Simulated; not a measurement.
**SmCd (Pm-3m): relaxing the cell for a phonon run**

Task: relax SmCd (Pm-3m) tightly.

Calculated with an electronic-structure code; DFT PBEsol, scalar-relativistic, plane waves, PAW.

In doubt: a part-filled 4f shell, where there is one, can sit in one of many states (steps 2, 3, 4, 6, 7), so energies may not be the lowest and differences between runs may mislead; derivatives with an open 4f shell can jump between states (steps 2, 3, 4, 6, 7), which bears on forces and vibrations; warnings of the run leave room for a lower electronic state (step 3), so energies may not be the lowest and differences between runs may mislead.

## Step 1: The starting structure

The structure is cubic, space group Pm-3m (No. 221). Conventional cell: a = 3.771 Å, b = 3.771 Å, c = 3.771 Å, α = 90.00°, β = 90.00°, γ = 90.00°. Nearest to Sm lie 8 Cd at 3.27 Å. Nearest to Cd lie 8 Sm at 3.27 Å. Farther neighbours are not listed.

## Step 2: A magnetic order at the starting cell, 2 atoms

Phonons depend on the magnetic state, so simple orders are compared first, at the starting cell. This run starts ferromagnetic.

Contents of input.yaml:

```yaml
crystal:
  lattice:
    - [3.771, 0.0, 0.0]
    - [0.0, 3.771, 0.0]
    - [0.0, 0.0, 3.771]
  atoms:
    - { symbol: Sm, position: [0.5, 0.5, 0.5], spin: 5.0 }
    - { symbol: Cd, position: [0.0, 0.0, 0.0] }
kpoints:
  mp_grid: { grid: [8, 8, 8] }
hamiltonian:
  xc: pbesol
scf:
  occupations: { method: gaussian, width: 0.05 }
  max_iter: 100
output:
  forces: true
  stress: true
  eigenvalues: true
  populations: true
magnetization:
  spin_polarized: true
```

Command:

```console
$ dft run input.yaml --threads 8 --pin off --max-ram 14336MiB --backend cpu --events-out ev --progress --plain --runs-dir out
```

Numbers of over 12 decimals in the logs are rounded to 6 here.

Log:

```text
[...]
k-point 2 ↑: bands = [... 14 lower, 12.4831, 12.8494, 12.9092, 12.9092, 12.9227, 13.0264, 13.0915, 13.0915, ... 4 higher]
  k-point 34 ↓: bands = [... 14 lower, 11.7617, 11.7617, 12.6394, 16.7500, 16.7500, 16.7500, 16.7973, 16.7973, ... 4 higher]
--- Löwdin populations: 2 sites ---
  site symbol       q [e]    m [muB]
     0     Sm     16.8680     6.0624
     1     Cd     18.9042    -0.0005
  spilling = 0.006328 (of n_electrons = 36.000000)
[key lines of the parts left out:]
SCF converged after 15 iterations
Magnetization: 6.1069 μB (21.0534 up, 14.9466 down)
Free energy (F): -16329.443290 eV
Fermi energy:    13.166452 eV
P = ⅓ Tr σ = 1.4847 GPa (14.847 kbar)
```

Wall time 2.2 s (8 threads of AMD EPYC 9R45, shared host); peak memory 0.49 GiB.

This step gave:

| Item | Value |
| --- | --- |
| magnetization | 6.107 μB |
| absolute magnetization | 6.108 μB |
| site moments | 5.745, 0.06639 μB |
| pressure | 1.485 GPa |
| volume per atom | 26.81 Å³ |
| gap on the k-mesh | 0 eV |

The cell carries a net spin moment of 6.11 μB and an absolute one of 6.11 μB.

## Step 3: A magnetic order at the starting cell, 4 atoms

Phonons depend on the magnetic state, so simple orders are compared first, at the starting cell. This run starts antiferromagnetic, q = (0.5, 0.5, 0.5).

System of this step: SmCd (Pm-3m). It takes space group Pm-3m (No. 221, cubic). The conventional cell has a = 3.771 Å, b = 3.771 Å, c = 3.771 Å, α = 90.00°, β = 90.00°, γ = 90.00°. Sm has 8 Cd at 3.27 Å nearest. Nearest to Cd lie 8 Sm at 3.27 Å. Farther neighbours are not listed.

input.yaml, the sections that differ from step 2:

```yaml
crystal:
  lattice:
    - [3.771, 3.771, 0.0]
    - [3.771, 0.0, 3.771]
    - [3.771, 0.0, -3.771]
  atoms:
    - { symbol: Sm, position: [0.5, 0.25, 0.75], spin: 5.0 }
    - { symbol: Sm, position: [0.5, 0.75, 0.25], spin: -5.0 }
    - { symbol: Cd, position: [0.0, 0.0, 0.0] }
    - { symbol: Cd, position: [0.0, 0.5, 0.5] }
# kpoints, hamiltonian, scf, output, magnetization: as in step 2
```

Log:

```text
Warning: where an SCF of this run starts from atoms to list the orders of its open shells, Sm (site 0, from 0) starts with 5.22 μB on its 4f shell, in the place of the 5.00 μB that the deck gives it: an open f shell starts with all that it can hold by Hund's first rule. To start from spheres of the given moment, type scf.initial_density.shell_occupations: []
[...]
k-point 28 ↓: bands = [... 32 lower, 12.8883, 12.8883, 13.0103, 13.0103, 13.1088, 14.1457, 14.1457, 14.4432, ... 10 higher]
--- Löwdin populations: 4 sites ---
  site symbol       q [e]    m [muB]
     0     Sm     16.8620     5.9330
     1     Sm     16.8621    -5.9330
     2     Cd     18.9031     0.0000
     3     Cd     18.9031     0.0000
  spilling = 0.006522 (of n_electrons = 72.000000)
[key lines of the parts left out:]
SCF converged after 22 iterations
Magnetization: -0.0001 μB (36.0000 up, 36.0000 down)
Free energy (F): -32658.848355 eV
Fermi energy:    13.110344 eV
P = ⅓ Tr σ = 1.5528 GPa (15.528 kbar)
```

The job ended after 4.8 s (8 threads; peak memory 0.71 GiB; 30 s of CPU time).

This step gave:

```
absolute magnetization : 11.61 μB
site moments           : 5.668, -5.668, 4.02e-7, 4.02e-7 μB
pressure               : 1.553 GPa
```

The cell carries a net spin moment of 0.00 μB and an absolute one of 11.61 μB, so the moments cancel.

## Step 4: A magnetic order at the starting cell, 4 atoms (run 2)

Phonons depend on the magnetic state, so simple orders are compared first, at the starting cell. This run starts antiferromagnetic, q = (0, 0, 0.5).

input.yaml, the sections that differ from step 3:

```yaml
crystal:
  lattice:
    - [3.771, 0.0, 0.0]
    - [0.0, 3.771, 0.0]
    - [0.0, 0.0, 7.542]
  atoms:
    - { symbol: Sm, position: [0.5, 0.5, 0.25], spin: 5.0 }
    - { symbol: Sm, position: [0.5, 0.5, 0.75], spin: -5.0 }
    - { symbol: Cd, position: [0.0, 0.0, 0.0] }
    - { symbol: Cd, position: [0.0, 0.0, 0.5] }
kpoints:
  mp_grid: { grid: [8, 8, 4] }
# hamiltonian, scf, output, magnetization: as in step 3
```

Log:

```text
[...]
Crystal: 4 atoms, lattice volume = 107.251 Å³
Basis set: ecut = 420 eV, 2065 PW (Γ), exchange–correlation on 54×54×108 points (8 copies of the dense FFT grid, shifted against one another)
Bands: 50, of which v1, the nominal top of the filled ones, is band 36 counted from 1 (35 counted from 0)
[...]
k-point 44 ↓: bands = [... 32 lower, 12.6259, 12.7836, 12.7836, 12.9213, 13.1363, 13.2189, 13.2189, 15.1573, ... 10 higher]
--- Löwdin populations: 4 sites ---
  site symbol       q [e]    m [muB]
     0     Sm     16.8666     6.0375
     1     Sm     16.8666    -6.0375
     2     Cd     18.9042    -0.0000
     3     Cd     18.9042    -0.0000
  spilling = 0.006366 (of n_electrons = 72.000000)
[key lines of the parts left out:]
SCF converged after 20 iterations
Magnetization: 0.0000 μB (36.0000 up, 36.0000 down)
Free energy (F): -32658.905751 eV
Fermi energy:    13.102602 eV
P = ⅓ Tr σ = 1.3185 GPa (13.185 kbar)
```

Wall time 5.3 s (8 threads); peak memory 0.83 GiB; 36 s of CPU time.

The cell carries a net spin moment of 0.00 μB and an absolute one of 11.96 μB, so the moments cancel.

## Step 5: The orders compared

An antiferromagnetic start is carried into the relaxation if it ends more than 3 meV per atom below the ferromagnetic start.

This step gave:

| Item | Value |
| --- | --- |
| start carried on | antiferromagnetic, q = (0, 0, 0.5) |

Orders, by row:

```tsv
starting order	atoms	energy from the first start (meV/atom)	largest moment (μB)	gap on mesh (eV)	net moment of the cell (μB)	order kept
ferromagnetic	2	0	5.75	0	6.11	yes
antiferromagnetic, q = (0.5, 0.5, 0.5)	4	8.8	5.67	0	0	yes
antiferromagnetic, q = (0, 0, 0.5)	4	-6.3	5.72	0	0	yes
```

The start carried on is the antiferromagnetic, q = (0, 0, 0.5) one.

## Step 6: Probe on a coarse mesh

First a cheap look: the gap decides the mesh and the occupations, the pressure tells how far the cell has to move.

input.yaml, as its differences from that of step 4:

```diff
@@ -11,3 +11,3 @@
 kpoints:
-  mp_grid: { grid: [8, 8, 4] }
+  mp_grid: { grid: [6, 6, 4] }
 hamiltonian:
@@ -15,4 +15,4 @@
 scf:
-  occupations: { method: gaussian, width: 0.05 }
-  max_iter: 100
+  occupations: { method: gaussian, width: 0.1 }
+  lower_state_search: "off"
 output:
```

Log:

```text
[...]
Crystal: 4 atoms, lattice volume = 107.251 Å³
Basis set: ecut = 420 eV, 2065 PW (Γ), exchange–correlation on 54×54×108 points (8 copies of the dense FFT grid, shifted against one another)
Bands: 50, of which v1, the nominal top of the filled ones, is band 36 counted from 1 (35 counted from 0)
Symmetry: 16 space group operations
[...]
k-point 29 ↓: bands = [... 32 lower, 12.6544, 12.8303, 12.8303, 12.9236, 13.1640, 13.2495, 13.2495, 15.1688, ... 10 higher]
--- Löwdin populations: 4 sites ---
  site symbol       q [e]    m [muB]
     0     Sm     16.8621     6.0418
     1     Sm     16.8621    -6.0418
     2     Cd     18.9045    -0.0000
     3     Cd     18.9045    -0.0000
  spilling = 0.006484 (of n_electrons = 72.000000)
[key lines of the parts left out:]
SCF converged after 17 iterations
Magnetization: 0.0000 μB (36.0000 up, 36.0000 down)
Free energy (F): -32658.978111 eV
Fermi energy:    13.140289 eV
P = ⅓ Tr σ = 1.5404 GPa (15.404 kbar)
```

The job ended after 1.2 s (8 threads; peak memory 0.76 GiB).

This step gave:

* absolute magnetization: 11.97 μB
* site moments: 5.720, -5.720, 2.84e-16, -2.53e-16 μB
* pressure: 1.540 GPa

The coarse mesh shows no gap and a pressure of 1.5 GPa.

## Step 7: Relaxation

Harmonic phonons are second derivatives at a point where the forces vanish, and they are wanted at zero stress, so atoms and cell are relaxed first.

Contents of input.yaml:

```yaml
crystal:
  lattice:
    - [3.771, 0.0, 0.0]
    - [0.0, 3.771, 0.0]
    - [0.0, 0.0, 7.542]
  atoms:
    - { symbol: Sm, position: [0.5, 0.5, 0.25], spin: 6.29 }
    - { symbol: Sm, position: [0.5, 0.5, 0.75], spin: -6.29 }
    - { symbol: Cd, position: [0.0, 0.0, 0.0] }
    - { symbol: Cd, position: [0.0, 0.0, 0.5] }
kpoints:
  mp_grid: { grid: [12, 12, 6] }
hamiltonian:
  xc: pbesol
scf:
  occupations: { method: gaussian, width: 0.1 }
output:
  forces: true
  stress: true
  eigenvalues: true
  populations: true
  write_density: true
  write_potential: true
  elf: true
  volumetric_format: npy
magnetization:
  spin_polarized: true
relax:
  adjacent_minimum: "off"
  f_tol: 0.005
  max_steps: 80
  cell: { stress_tol: 0.05 }
```

Log:

```text
[...]
Crystal: 4 atoms, lattice volume = 107.251 Å³
Basis set: ecut = 420 eV, 2065 PW (Γ), exchange–correlation on 54×54×108 points (8 copies of the dense FFT grid, shifted against one another)
Bands: 51, of which v1, the nominal top of the filled ones, is band 36 counted from 1 (35 counted from 0)
Symmetry: 16 space group operations
[...]
k-points: 112 of 864
[...]
Starting moments: Σ|m| = 12.58 μB on 2 of 4 sites
[...]
SCF iter   1: F=—  HF=-32658.106439 eV  |F-HF|=—  |Δ(HF+E_count)|=         —  Δρ=2.67e-2 (↑2.67e-2 ↓2.67e-2)  dr2=2.68e0  dr2_m=2.50e-1  M=0.000 μB ∫|m|=11.913 μB  β_m=0.30  ethr=3.10e-3  ⟨swp⟩=5.8  Hψ=18707  notcnv=0
[...]
SCF iter  11: F=-32658.950440 eV  HF=-32658.950440 eV  |F-HF|=4.72e-9  |Δ(HF+E_count)|=   5.46e-8  Δρ=2.34e-6 (↑2.34e-6 ↓2.34e-6)  dr2=8.43e-9  dr2_m=1.93e-9  M=0.000 μB ∫|m|=11.954 μB  ethr=6.01e-11  ⟨swp⟩=14.6  Hψ=45608  notcnv=0
SCF 1 converged in 11 iterations: F = -32658.950440 eV  dr2 = 8.43e-9
[...]
relax step   1: F+E_penalty+E_count = -32658.95043977 eV  Δ(F+E_penalty+E_count) = +0.000e0 eV  max|allowed force component| = 2.682e-29 eV/Å  Δτ_max = 0.0000 Å  P = +1.458 GPa  Ω = 107.251 Å³  (11 SCF iters, dr2 threshold 1.00e-7 eV, accepted)
Crystal: 4 atoms, lattice volume = 111.226 Å³
Basis set: ecut = 420 eV, 2153 PW (Γ), exchange–correlation on 54×54×108 points (8 copies of the dense FFT grid, shifted against one another)
[...]
Starting moments: Σ|m| = 12.58 μB on 2 of 4 sites; this step starts from the density that it was given
[...]
iter 1 solved again at ethr=1.60e-5 eV; its pass at ethr=3.10e-3 eV (dr2=1.15e-2 eV) is discarded
[...]
SCF iter   9: F=-32658.965904 eV  HF=-32658.965905 eV  |F-HF|=3.14e-7  |Δ(HF+E_count)|=   4.41e-8  Δρ=1.18e-5 (↑1.18e-5 ↓1.18e-5)  dr2=3.06e-7  dr2_m=7.24e-8  M=0.000 μB ∫|m|=11.977 μB  ethr=5.79e-11  ⟨swp⟩=9.2  Hψ=44874  notcnv=0
SCF 2 converged in 9 iterations: F = -32658.965904 eV  dr2 = 3.06e-7
relax step   2: F+E_penalty+E_count = -32658.96590435 eV  Δ(F+E_penalty+E_count) = -1.546e-2 eV  max|allowed force component| = 4.969e-29 eV/Å  Δτ_max = 0.0000 Å  P = -0.120 GPa  Ω = 111.226 Å³  energy of the carried Pulay correction = -1.288e-3 eV  (9 SCF iters, dr2 threshold 4.00e-7 eV, accepted)
Crystal: 4 atoms, lattice volume = 110.955 Å³
Basis set: ecut = 420 eV, 2169 PW (Γ), exchange–correlation on 54×54×108 points (8 copies of the dense FFT grid, shifted against one another)
[...]
SCF iter   8: F=-32658.966459 eV  HF=-32658.966459 eV  |F-HF|=1.02e-10  |Δ(HF+E_count)|=  4.47e-10  Δρ=2.30e-7 (↑2.30e-7 ↓2.30e-7)  dr2=2.48e-10  dr2_m=1.16e-11  M=0.000 μB ∫|m|=11.979 μB  ethr=1.60e-11  ⟨swp⟩=6.1  Hψ=35190  notcnv=0
the search or the solves at the SCF's close seem to have found levels that the self-consistency loop had missed (the run counts 2). By its estimate they hold under 1e-12 electrons; where the run keeps them, the occupations were computed again with them
SCF 3 converged in 8 iterations: F = -32658.966459 eV  dr2 = 2.48e-10
relax step   3: F+E_penalty+E_count = -32658.96645933 eV  Δ(F+E_penalty+E_count) = -5.550e-4 eV  max|allowed force component| = 2.840e-29 eV/Å  Δτ_max = 0.0000 Å  P = -0.024 GPa  Ω = 110.955 Å³  energy of the carried Pulay correction = -1.202e-3 eV  (8 SCF iters, dr2 threshold 1.01e-7 eV, accepted)
[...]
relax step   4: F+E_penalty+E_count = -32658.96690176 eV  Δ(F+E_penalty+E_count) = -4.424e-4 eV  max|allowed force component| = 1.262e-29 eV/Å  Δτ_max = 0.0000 Å  P = -0.019 GPa  Ω = 110.926 Å³  energy of the carried Pulay correction = -1.195e-3 eV  (8 SCF iters, dr2 threshold 2.39e-8 eV, accepted)
[...]
SCF iter  10: F=-32658.968084 eV  HF=-32658.968084 eV  |F-HF|=1.46e-11  |Δ(HF+E_count)|=  1.46e-11  Δρ=5.90e-8 (↑5.90e-8 ↓5.90e-8)  dr2=8.35e-12  dr2_m=1.62e-12  M=0.000 μB ∫|m|=11.986 μB  ethr=1.00e-12  ⟨swp⟩=4.1  Hψ=22385  notcnv=0
SCF 5 converged in 10 iterations: F = -32658.968084 eV  dr2 = 8.35e-12
relax step   5: F+E_penalty+E_count = -32658.96808373 eV  Δ(F+E_penalty+E_count) = -1.182e-3 eV  max|allowed force component| = 1.321e-29 eV/Å  Δτ_max = 0.0000 Å  P = -0.022 GPa  Ω = 110.926 Å³  stress off target by 3.19e-2 GPa  SCF on the basis re-selected at this cell (its energy is not comparable with the rows above)  (10 SCF iters)
basis re-selected at this cell: Δ(F+E_penalty+E_count) = -1.182e-3 eV, ΔP = -0.003 GPa vs the last step (what re-selecting the basis moved, of the pressure what is left beyond the Pulay correction that the steps carried, after the strain that the cell walked since its last selection, with what the two solves' SCF thresholds leave and, on support functions, any second-order correction that the steps lacked; it is no m [...]
SCF converged after 10 iterations
Magnetization: 0.0000 μB (36.0000 up, 36.0000 down)
Absolute magnetization: 11.9931 μB (∫|ρ↑−ρ↓|, with the PAW one-centre terms)
[...]
Per-site moments (μB) at R_I (Å): [(5.733125, 1.362448), (-5.733125, 1.362448), (4.3762221437141324e-16, 1.362448), (-3.9343129749685854e-16, 1.362448)]
Free energy (F): -32658.968084 eV
[...]
Internal energy: -32658.871614 eV  (E = F + TS)
E sigma→0 (E₀):  -32658.919849 eV
Entropy (-TS):   -0.096470 eV (-24.117 meV/atom)
Fermi energy:    12.591254 eV
[...]
--- Stress (GPa, compression-positive) ---
       -0.031851       0.000000       0.000000
        0.000000      -0.031851       0.000000
        0.000000       0.000000      -0.002483
  P = ⅓ Tr σ = -0.0221 GPa (-0.221 kbar)
--- Band table (eV; the first three rows and the last of 224) ---
  k-point 0 ↑: bands = [... 32 lower, 12.3372, 12.4698, 12.5257, 12.5257, 12.8589, 13.1712, 13.7502, 14.3797, ... 11 higher]
  k-point 1 ↑: bands = [... 32 lower, 12.3356, 12.4696, 12.5250, 12.5250, 12.8609, 13.1360, 13.7453, 14.4650, ... 11 higher]
  k-point 2 ↑: bands = [... 32 lower, 12.3323, 12.4690, 12.5235, 12.5235, 12.8648, 12.9244, 13.7357, 14.6936, ... 11 higher]
  k-point 111 ↓: bands = [... 32 lower, 12.1140, 12.2895, 12.2895, 12.3813, 12.6140, 12.7047, 12.7047, 14.5455, ... 11 higher]
--- Relaxed structure (4 steps of the walk, 4 accepted, 1 SCFs on fresh bases) ---
  F+E_penalty+E_count = -32658.96808373 eV   max|allowed force component| = 1.321e-29 eV/Å   (the final SCF, on the basis selected at the relaxed cell)
  cell:  # Å, volume = 110.9256 Å³
    - [3.790764, 0, 0.0]
    - [0, 3.790764, 0.0]
    - [0.0, 0.0, 7.719308]
  atoms:
    - { symbol: Sm, position: [0.500000, 0.500000, 0.25] }
    - { symbol: Sm, position: [0.500000, 0.500000, 0.75] }
    - { symbol: Cd, position: [0.0, 0.0, 0.0] }
    - { symbol: Cd, position: [0.0, 0.0, 0.5] }
--- Löwdin populations: 4 sites ---
  site symbol       q [e]    m [muB]
     0     Sm     16.8297     6.0474
     1     Sm     16.8297    -6.0474
     2     Cd     18.9299    -0.0000
     3     Cd     18.9299    -0.0000
  spilling = 0.006677 (of n_electrons = 72.000000)
```

Run time: 16 s. Hardware: 8 threads; peak memory 1.2 GiB; 1.9 min of CPU time.

Step by step:

```tsv
step	energy less that of the first step (eV)	largest force component (eV/Å)	pressure (GPa)	volume (Å³)
1	0.0000	0.0000	1.46	107.25
2	-0.0155	0.0000	-0.12	111.23
3	-0.0160	0.0000	-0.02	110.96
4	-0.0165	0.0000	-0.02	110.93
5*	-0.0176	0.0000	-0.02	110.93
```

Relaxation steps marked * repeat the geometry before them on a plane-wave basis chosen anew for their cell, so energy and pressure can jump there.

The run keeps the 16 symmetry operations that it works with, so distortions that break them were not tested.

```tsv
cell as run	before	after	change
a (Å)	3.771	3.791	+0.5 %
b (Å)	3.771	3.791	+0.5 %
c (Å)	7.542	7.719	+2.4 %
volume (Å³/atom)	26.81	27.73	+3.4 %
```

The relaxed structure:

```xyz
4
Lattice="3.7908 0.0000 0.0000 0.0000 3.7908 0.0000 0.0000 0.0000 7.7193" Properties=species:S:1:pos:R:3 pbc="T T T"
Sm    1.8954    1.8954    1.9298
Sm    1.8954    1.8954    5.7895
Cd    0.0000    0.0000    0.0000
Cd    0.0000    0.0000    3.8597
```

Numbers from this step:

```yaml
absolute_magnetization: 11.99 μB
site_moments: 5.733, -5.733, 4.38e-16, -3.93e-16 μB
pressure: -0.02206 GPa
volume_per_atom: 27.73 Å³
```

(Part 1 of 2 ends here.)

[Logs are printed without paths, hosts, clocks, repeated set-up lines and the standing remarks that a program may print on its own settings, such as how far it seeks lower states.]

[Hosts, paths, dates, database ids (printed as entryN), source tags and the programs' standing remarks are cut or masked in the printed files.]
